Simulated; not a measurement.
**CaMn2P2: parallel and opposed starts**

Does CaMn2P2 prefer parallel or opposed moments?

Calculated with an electronic-structure code; PBE; plane-wave spin-polarised DFT, collinear, default PAW files, self-consistent single point.

### Step 1. Set-up

Symmetry: P-3m1, No. 164, trigonal system. The conventional cell has a = 3.795 Å, b = 3.795 Å, c = 6.782 Å, α = 90.00°, β = 90.00°, γ = 120.00°. Nearest to Ca lie 6 P at 2.91 Å. Mn has 4 P at 2.27 to 2.30 Å nearest. Nearest to P lie 4 Mn at 2.27 to 2.30 Å and 3 Ca at 2.91 Å. Farther neighbours are not listed.

### Step 2. Start 1: ferro ++

The first start has every moment pointing the same way.

input.yaml

```yaml
crystal:
  lattice:
    - [3.7945547274, 0.0, 0.0]
    - [-1.8972773637, 3.28618079, 0.0]
    - [0.0, 0.0, 6.781744]
  atoms:
    - { symbol: Ca, position: [0.0, 0.0, 0.0] }
    - { symbol: Mn, position: [0.33333333, 0.66666667, 0.61665], spin: 3.5 }
    - { symbol: Mn, position: [0.66666667, 0.33333333, 0.38335], spin: 3.5 }
    - { symbol: P, position: [0.66666667, 0.33333333, 0.718005] }
    - { symbol: P, position: [0.33333333, 0.66666667, 0.281995] }
magnetization:
  spin_polarized: true
kpoints:
  mp_grid: { grid: [10, 10, 6] }
hamiltonian:
  xc: pbe
scf:
  occupations: { method: fermi_dirac, width: 0.15 }
  lower_state_search: "off"
checkpoint:
  write: ground.run
  compress: false
  write_wavefunctions: false
  write_every: 100000
```

Launch:

```console
$ dft run input.yaml --threads 4 --pin off --max-ram 8192MiB --backend cpu --events-out ev --progress --plain --runs-dir out
```

Numbers of over 12 decimals in the logs are rounded to 6 here.

Output:

```text
band count auto-derived: 36 (N_el = 50.0; filled up to band 25; 35 by the electrons, moments and atoms)
Engine: dft, aarch64-unknown-linux-gnu
Pseudopotentials: kind: paw
Pseudopotential: Ca, paw, valence charge 10, recommended cutoff 420 eV (normal), Ca.paw
Pseudopotential: Mn, paw, valence charge 15, recommended cutoff 420 eV (normal), Mn.paw
Pseudopotential: P, paw, valence charge 5, recommended cutoff 420 eV (normal), P.paw
Functional definition: PBE
  parameter kappa = 0.804
  parameter beta = 0.066725
  exchange = pbe_x(kappa = kappa, mu = beta*pi^2/3)
  correlation = pbe_c(beta = beta)
Crystal: 5 atoms, lattice volume = 84.566 Å³
Basis set: ecut = 420 eV, 1643 PW (Γ)
Bands: 36, of which v1, the nominal top of the filled ones, is band 25 counted from 1 (24 counted from 0)
Symmetry: 12 space group operations
Space group: P-3m1 (ITA 164), of the structure as read, at distance tolerance 4.4e-5 Å
Magnetic group: BNS 164.85 (UNI 1315), of the structure as read, at distance tolerance 4.4e-5 Å
k-points: 72 of 600
Non-local potential: Ca, projectors of the file, l = 0: 3, l = 1: 2, l = 2: 2
Non-local potential: Mn, projectors of the file, l = 0: 3, l = 1: 2, l = 2: 3, l = 3: 1
Non-local potential: P, projectors of the file, l = 0: 2, l = 1: 2, l = 2: 2
PAW form: soft (Blöchl's): semilocal exchange-correlation on the pseudo side does not see the compensation charge
PAW one-centre angular grid: Ca, 110 points (default); XC on 64 Gauss nodes
PAW one-centre angular grid: Mn, 590 points (default); XC on 64 Gauss nodes
PAW one-centre angular grid: P, 110 points (default); XC on 64 Gauss nodes
Initial density: superposition of atomic densities (chi_scale 0.1, normalization cell, long waves kept (reshape's long-wave potential 0.13 eV rms))
Starting moments: Σ|m| = 7 μB on 2 of 5 sites
Initial wavefunctions: pseudopotential atomic-orbital guess
Functional: x = pbe(κ = 0.804, μ = 0.219515), c = pbe(β = 0.066725)
SCF iter   1: F=—  HF=-11129.710951 eV  |F-HF|=—  |Δ(HF+E_count)|=         —  Δρ=4.22e-2 (↑4.22e-2 ↓3.71e-2)  dr2=2.80e0  dr2_m=9.14e-1  M=5.167 μB ∫|m|=5.781 μB  β_m=0.30  ethr=3.10e-3  ⟨swp⟩=9.8  Hψ=27702  notcnv=0
preconditioner: auto → Kerker (q_TF=auto, 2.500 Å⁻¹)  [metal: Δε(μ)=0.004 eV  Ē_g=6.734 eV  σ=0.150 eV  W_gap=0.01  n_scr=22 (ndim 8)  ℏωp=20.6 eV  f_vac=0.000  D(μ)=4.07/eV (n_scr^D=36)]
spin=Collinear: Kerker preconditioning applied to the charge; magnetization (m = ρ↑ − ρ↓) channel mixes plain (no charge-response kernel on spin).
SCF iter   2: F=—  HF=-11129.425794 eV  |F-HF|=—  |Δ(HF+E_count)|=   2.85e-1  Δρ=3.95e-2 (↑3.47e-2 ↓3.95e-2)  dr2=1.32e0  dr2_m=9.09e-1  M=5.125 μB ∫|m|=5.767 μB  β_m=0.30  ethr=3.10e-3  ⟨swp⟩=2.4  Hψ=7621  notcnv=0
Mixer restart at iter 2: flushing history
spin-set hold released at iteration 2 (the charge has settled, or the pull on large starting moments outlasts its swing): the magnetisation degrees of freedom join the quasi-Newton model from the next iteration; the mixer history was flushed
SCF iter   3: F=—  HF=-11129.402361 eV  |F-HF|=—  |Δ(HF+E_count)|=   2.34e-2  Δρ=3.32e-2 (↑3.02e-2 ↓3.32e-2)  dr2=7.65e-1  dr2_m=6.86e-1  M=4.921 μB ∫|m|=5.570 μB  β_m=0.45  ethr=2.64e-3  ⟨swp⟩=2.1  Hψ=6422  notcnv=0
SCF iter   4: F=—  HF=-11129.477012 eV  |F-HF|=—  |Δ(HF+E_count)|=   7.47e-2  Δρ=1.49e-2 (↑1.06e-2 ↓1.49e-2)  dr2=9.09e-2  dr2_m=1.16e-1  M=4.318 μB ∫|m|=4.942 μB  β_m=0.70  ethr=1.53e-3  ⟨swp⟩=3.9  Hψ=9635  notcnv=0  defer=4
SCF iter   5: F=—  HF=-11129.527805 eV  |F-HF|=—  |Δ(HF+E_count)|=   5.08e-2  Δρ=1.25e-2 (↑1.25e-2 ↓4.48e-3)  dr2=2.40e-1  dr2_m=1.40e-2  M=3.945 μB ∫|m|=4.477 μB  β_m=0.52  ethr=1.82e-4  ⟨swp⟩=2.5  Hψ=10312  notcnv=0  defer=60
SCF iter   6: F=—  HF=-11129.504828 eV  |F-HF|=—  |Δ(HF+E_count)|=   2.30e-2  Δρ=2.30e-3 (↑2.26e-3 ↓2.30e-3)  dr2=2.75e-3  dr2_m=2.50e-3  M=3.910 μB ∫|m|=4.446 μB  β_m=0.76  ethr=1.82e-4  ⟨swp⟩=2.1  Hψ=8145  notcnv=0  defer=61
SCF iter   7: F=—  HF=-11129.508774 eV  |F-HF|=—  |Δ(HF+E_count)|=   3.95e-3  Δρ=1.32e-3 (↑1.32e-3 ↓6.34e-4)  dr2=1.80e-3  dr2_m=3.33e-4  M=3.852 μB ∫|m|=4.353 μB  β_m=0.88  ethr=5.49e-6  ⟨swp⟩=2.0  Hψ=7632  notcnv=0  defer=61
SCF iter   8: F=—  HF=-11129.509106 eV  |F-HF|=—  |Δ(HF+E_count)|=   3.31e-4  Δρ=3.54e-4 (↑2.29e-4 ↓3.54e-4)  dr2=2.78e-4  dr2_m=1.10e-5  M=3.827 μB ∫|m|=4.320 μB  β_m=0.94  ethr=3.60e-6  ⟨swp⟩=2.2  Hψ=7231  notcnv=0  defer=61
SCF iter   9: F=—  HF=-11129.509117 eV  |F-HF|=—  |Δ(HF+E_count)|=   1.10e-5  Δρ=7.52e-5 (↑6.53e-5 ↓7.52e-5)  dr2=1.30e-5  dr2_m=6.03e-7  M=3.818 μB ∫|m|=4.311 μB  β_m=0.96  ethr=5.56e-7  ⟨swp⟩=2.1  Hψ=6286  notcnv=0  defer=61
SCF iter  10: F=—  HF=-11129.509116 eV  |F-HF|=—  |Δ(HF+E_count)|=   5.94e-7  Δρ=6.14e-5 (↑6.14e-5 ↓5.23e-5)  dr2=1.19e-5  dr2_m=2.88e-8  M=3.816 μB ∫|m|=4.309 μB  β_m=0.98  ethr=2.59e-8  ⟨swp⟩=2.5  Hψ=8959  notcnv=0  defer=60
SCF iter  11: F=—  HF=-11129.509115 eV  |F-HF|=—  |Δ(HF+E_count)|=   4.90e-7  Δρ=2.53e-5 (↑2.53e-5 ↓1.41e-5)  dr2=1.42e-6  dr2_m=3.30e-8  M=3.816 μB ∫|m|=4.309 μB  β_m=0.90  ethr=2.38e-8  ⟨swp⟩=1.0  Hψ=5123  notcnv=0  defer=60
iter 12 met the thresholds in force, and the SCF goes on: an eigenvalue changes by 0.62 meV, over its tolerance of 0.50 meV (output.eigenvalues, Limitations)
SCF iter  12: F=-11129.509115 eV  HF=-11129.509115 eV  |F-HF|=1.70e-8  |Δ(HF+E_count)|=   1.01e-7  Δρ=4.57e-6 (↑2.05e-6 ↓4.57e-6)  dr2=4.84e-8  dr2_m=2.72e-9  M=3.816 μB ∫|m|=4.309 μB  β_m=0.95  ethr=2.00e-10  ⟨swp⟩=2.0  Hψ=14657  notcnv=0
iter 13 met the thresholds in force, and the SCF goes on: an eigenvalue changes by 0.54 meV, over its tolerance of 0.50 meV (output.eigenvalues, Limitations)
SCF iter  13: F=-11129.509115 eV  HF=-11129.509115 eV  |F-HF|=1.54e-8  |Δ(HF+E_count)|=   9.56e-9  Δρ=2.47e-6 (↑1.70e-6 ↓2.47e-6)  dr2=2.05e-8  dr2_m=1.74e-10  M=3.816 μB ∫|m|=4.309 μB  β_m=1.00  ethr=9.69e-11  ⟨swp⟩=1.0  Hψ=12445  notcnv=0
Mixer restart at iter 13: flushing history
SCF iter  14: F=-11129.509114 eV  HF=-11129.509116 eV  |F-HF|=1.42e-6  |Δ(HF+E_count)|=   1.38e-7  Δρ=1.84e-5 (↑1.84e-5 ↓1.42e-5)  dr2=1.48e-6  dr2_m=4.15e-9  M=3.816 μB ∫|m|=4.309 μB  β_m=1.00  ethr=4.11e-11  ⟨swp⟩=3.0  Hψ=9958  notcnv=0  defer=60  κ⁻¹=1.0e0(r=1)
SCF iter  15: F=-11129.509115 eV  HF=-11129.509115 eV  |F-HF|=5.46e-10  |Δ(HF+E_count)|=   1.38e-7  Δρ=4.67e-7 (↑3.03e-7 ↓4.67e-7)  dr2=7.66e-10  dr2_m=1.82e-11  M=3.816 μB ∫|m|=4.309 μB  ethr=4.11e-11  ⟨swp⟩=1.0  Hψ=15423  notcnv=0
SCF 1 converged in 15 iterations: F = -11129.509115 eV  dr2 = 7.66e-10
  greatest PAW one-centre occupation: 1.000 electrons in one spin orbital (limit 2), on the Mn atom at site 2 (counted from 0), in its partial waves of l = 1
SCF converged after 15 iterations
an eigenvalue changed by more than its tolerance at an iteration that met the thresholds in force, so the SCF went on 2 times, its first undamped step at iteration 13: the last check found none over its tolerance
Magnetization: 3.8164 μB (26.9082 up, 23.0918 down)
Absolute magnetization: 4.3114 μB (∫|ρ↑−ρ↓|, with the PAW one-centre terms)
Spin contamination: 0.1313 ħ² per cell (⟨S²⟩ above its minimum at these occupations)
Per-site moments (μB) at R_I (Å): [(-0.00129348, 1.199580), (1.828919, 0.936187122057), (1.828919, 0.936187), (-0.075300, 0.936187), (-0.075300, 0.936187122057)]
Free energy (F): -11129.509115 eV
Harris-Foulkes:  -11129.509115 eV  (|F-HF|=5.46e-10)
Internal energy: -11129.244895 eV  (E = F + TS)
E sigma→0 (E₀):  -11129.377005 eV
Entropy (-TS):   -0.264221 eV (-52.844 meV/atom)
Fermi energy:    11.077304 eV
--- Per-component energies (eV) ---
  E_band       = -646.293025
  E_kinetic    = 1038.838277
  E_local      = -6185.203234  (includes V_loc(G=0)·N_el)
  E_nonlocal   = 613.526331
  E_hartree    = 2576.894005
  E_xc         = -491.722038
  E_vxc        = -589.316000  (∫ρ·V_xc dr)
  E_paw        = -4597.542241  (= ΣΔE_a)
  E_vpaw       = -677.924882  (= ΣTr[D̂ρ^β])
  E_aug_tail   = -0.000020  (compensation charges beyond the density's cutoff)
  E_ewald      = -4084.035975
  E_smearing   = -0.264221  (= −TS)
  E_closure    = 0.000000  (closes the sum)
  Σ components = -11129.509115   (vs F -11129.509115, Δ=0.00e0)
```

Wall time 12 s (4 threads of Arm Neoverse V1, shared host); peak memory 0.59 GiB; 44 s of CPU time.

The column dr2 measures how far the density is from self-consistency, as an energy; F and HF (Harris–Foulkes) agree once it is small.

Site moment by atom:

```
atom  site moment (μB)
 Ca1              0.00
 Mn2              1.83
 Mn3              1.83
  P4             -0.08
  P5             -0.08
```

The run ends ferromagnetic, with moments up to 1.83 μB.

### Step 3. Order 2, typed as antiferro +−

Now an order with opposed moments, at the same cutoff and smearing.

input.yaml, as its differences from that of step 2:

```diff
@@ -8,3 +8,3 @@
     - { symbol: Mn, position: [0.33333333, 0.66666667, 0.61665], spin: 3.5 }
-    - { symbol: Mn, position: [0.66666667, 0.33333333, 0.38335], spin: 3.5 }
+    - { symbol: Mn, position: [0.66666667, 0.33333333, 0.38335], spin: -3.5 }
     - { symbol: P, position: [0.66666667, 0.33333333, 0.718005] }
```

Output:

```text
[...]
Crystal: 5 atoms, lattice volume = 84.566 Å³
Basis set: ecut = 420 eV, 1643 PW (Γ)
Bands: 36, of which v1, the nominal top of the filled ones, is band 25 counted from 1 (24 counted from 0)
Symmetry: 6 space group operations
[...]
k-points: 72 of 600 (time reversal used)
[...]
Starting moments: Σ|m| = 7 μB on 2 of 5 sites
Starting magnetic order: antiferromagnet; an inversion exchanges its spin sublattices: spin-degenerate at every k-point
[...]
SCF iter   1: F=—  HF=-11130.043879 eV  |F-HF|=—  |Δ(HF+E_count)|=         —  Δρ=2.83e-2 (↑2.83e-2 ↓2.83e-2)  dr2=2.75e0  dr2_m=3.09e-1  M=0.000 μB ∫|m|=6.305 μB  β_m=0.30  ethr=3.10e-3  ⟨swp⟩=9.5  Hψ=28731  notcnv=0
[...]
SCF iter  16: F=-11129.528962 eV  HF=-11129.528962 eV  |F-HF|=3.11e-10  |Δ(HF+E_count)|=   4.50e-8  Δρ=6.69e-7 (↑6.69e-7 ↓5.35e-7)  dr2=1.42e-9  dr2_m=3.88e-11  M=-0.000 μB ∫|m|=5.389 μB  ethr=1.24e-10  ⟨swp⟩=1.0  Hψ=13579  notcnv=0
SCF 1 converged in 16 iterations: F = -11129.528962 eV  dr2 = 1.42e-9
[...]
SCF converged after 16 iterations
[...]
Magnetization: -0.0000 μB (25.0000 up, 25.0000 down)
Absolute magnetization: 5.3909 μB (∫|ρ↑−ρ↓|, with the PAW one-centre terms)
[...]
Per-site moments (μB) at R_I (Å): [(-7.391512707305372e-9, 1.199580), (2.272833, 0.936187122057), (-2.272839, 0.936187), (-0.025905, 0.936187), (0.025906, 0.936187122057)]
Free energy (F): -11129.528962 eV
[...]
Internal energy: -11129.254865 eV  (E = F + TS)
E sigma→0 (E₀):  -11129.391914 eV
Entropy (-TS):   -0.274097 eV (-54.819 meV/atom)
Fermi energy:    11.120347 eV
[...]
```

Elapsed: 18 s, on 4 threads; peak memory 0.59 GiB; 72 s of CPU time.

Site moment by atom:

```
atom  site moment (μB)
 Ca1              0.00
 Mn2              2.27
 Mn3             -2.27
  P4             -0.03
  P5              0.03
```

The run ends antiferromagnetic, with moments up to 2.27 μB, 3.97 meV an atom below the first run in free energy.

### Step 4. Order 3, typed as antiferro q=(0,0,1/2) +−+−

Wavevectors q are in fractions of the reciprocal vectors of the first cell as typed.

This order needs a doubled cell of 10 atoms.

input.yaml, the sections that differ from step 3:

```yaml
crystal:
  lattice:
    - [3.7945547274, 0.0, 0.0]
    - [-1.8972773637, 3.28618079, 0.0]
    - [0.0, 0.0, 13.563488]
  atoms:
    - { symbol: Ca, position: [0.0, 0.0, 0.0] }
    - { symbol: Ca, position: [0.0, 0.0, 0.5] }
    - { symbol: Mn, position: [0.33333333, 0.66666667, 0.308325], spin: 3.5 }
    - { symbol: Mn, position: [0.33333333, 0.66666667, 0.808325], spin: -3.5 }
    - { symbol: Mn, position: [0.66666667, 0.33333333, 0.191675], spin: 3.5 }
    - { symbol: Mn, position: [0.66666667, 0.33333333, 0.691675], spin: -3.5 }
    - { symbol: P, position: [0.66666667, 0.33333333, 0.3590025] }
    - { symbol: P, position: [0.66666667, 0.33333333, 0.8590025] }
    - { symbol: P, position: [0.33333333, 0.66666667, 0.1409975] }
    - { symbol: P, position: [0.33333333, 0.66666667, 0.6409975] }
kpoints:
  mp_grid: { grid: [10, 10, 3] }
# magnetization, hamiltonian, scf, checkpoint: as in step 3
```

Output:

```text
[...]
Crystal: 10 atoms, lattice volume = 169.131 Å³
Basis set: ecut = 420 eV, 3321 PW (Γ)
Bands: 70, of which v1, the nominal top of the filled ones, is band 50 counted from 1 (49 counted from 0)
Symmetry: 12 space group operations
[...]
k-points: 36 of 300
[...]
Starting moments: Σ|m| = 14 μB on 4 of 10 sites
[...]
Free energy (F): -22259.075280 eV
[...]
Internal energy: -22258.572032 eV  (E = F + TS)
E sigma→0 (E₀):  -22258.823656 eV
Entropy (-TS):   -0.503248 eV (-50.325 meV/atom)
Fermi energy:    11.076020 eV
[...]
[key lines of the parts left out:]
SCF converged after 13 iterations
Magnetization: 0.0000 μB (50.0000 up, 50.0000 down)
```

Run time: 9.2 s. Hardware: 4 threads; peak memory 0.9 GiB.

Site moment by atom:

```
atom  site moment (μB)
 Ca1              0.00
 Ca2              0.00
 Mn3              1.88
 Mn4             -1.88
 Mn5              1.88
 Mn6             -1.88
  P7             -0.08
  P8              0.08
  P9             -0.08
 P10              0.08
```

The run ends antiferromagnetic, with moments up to 1.88 μB, 5.70 meV an atom below the first run in free energy.

### Step 5. Run 4 (antiferro q=(0,1/2,0) +−+−)

The density is converged from the given moments; the state reached depends on that start.

The cell is doubled to 10 atoms to hold this order.

This run holds the same structure in another cell (b 3.795 → 7.589 Å, c 13.563 → 6.782 Å).

input.yaml, the sections that differ from step 4:

```yaml
crystal:
  lattice:
    - [3.7945547274, 0.0, 0.0]
    - [-3.7945547274, 6.57236158, 0.0]
    - [0.0, 0.0, 6.781744]
  atoms:
    - { symbol: Ca, position: [0.0, 0.0, 0.0] }
    - { symbol: Ca, position: [0.0, 0.5, 0.0] }
    - { symbol: Mn, position: [0.33333333, 0.333333335, 0.61665], spin: 3.5 }
    - { symbol: Mn, position: [0.33333333, 0.833333335, 0.61665], spin: -3.5 }
    - { symbol: Mn, position: [0.66666667, 0.166666665, 0.38335], spin: 3.5 }
    - { symbol: Mn, position: [0.66666667, 0.666666665, 0.38335], spin: -3.5 }
    - { symbol: P, position: [0.66666667, 0.166666665, 0.718005] }
    - { symbol: P, position: [0.66666667, 0.666666665, 0.718005] }
    - { symbol: P, position: [0.33333333, 0.333333335, 0.281995] }
    - { symbol: P, position: [0.33333333, 0.833333335, 0.281995] }
kpoints:
  mp_grid: { grid: [10, 5, 6] }
# magnetization, hamiltonian, scf, checkpoint: as in step 4
```

Output:

```text
[...]
Crystal: 10 atoms, lattice volume = 169.131 Å³
Basis set: ecut = 420 eV, 3291 PW (Γ)
Bands: 70, of which v1, the nominal top of the filled ones, is band 50 counted from 1 (49 counted from 0)
Symmetry: 4 space group operations
[...]
k-points: 96 of 300
[...]
Starting moments: Σ|m| = 14 μB on 4 of 10 sites
[...]
Free energy (F): -22258.916606 eV
[...]
Internal energy: -22258.312319 eV  (E = F + TS)
E sigma→0 (E₀):  -22258.614462 eV
Entropy (-TS):   -0.604287 eV (-60.429 meV/atom)
Fermi energy:    11.054196 eV
[...]
[key lines of the parts left out:]
SCF converged after 14 iterations
Magnetization: 0.0000 μB (50.0000 up, 50.0000 down)
```

Elapsed: 32 s, on 4 threads; peak memory 1.5 GiB; 2.1 min of CPU time.

The run ends antiferromagnetic, with moments up to 1.91 μB, 10.2 meV an atom above the first run in free energy.

(Part 1 of 2 ends here.)

[Logs and program files are shortened in this print: banners, set-up blocks, solver, clock and traceback lines can be left out without a mark of their own.]

[Logs are printed without paths, hosts, clocks, repeated set-up lines and the standing remarks that a program may print on its own settings, such as how far it seeks lower states.]

[Hosts, paths, dates, database ids (printed as entryN), source tags and the programs' standing remarks are cut or masked in the printed files.]

[Where a cell is said to come from a database of computed structures, the database is the Materials Project.]
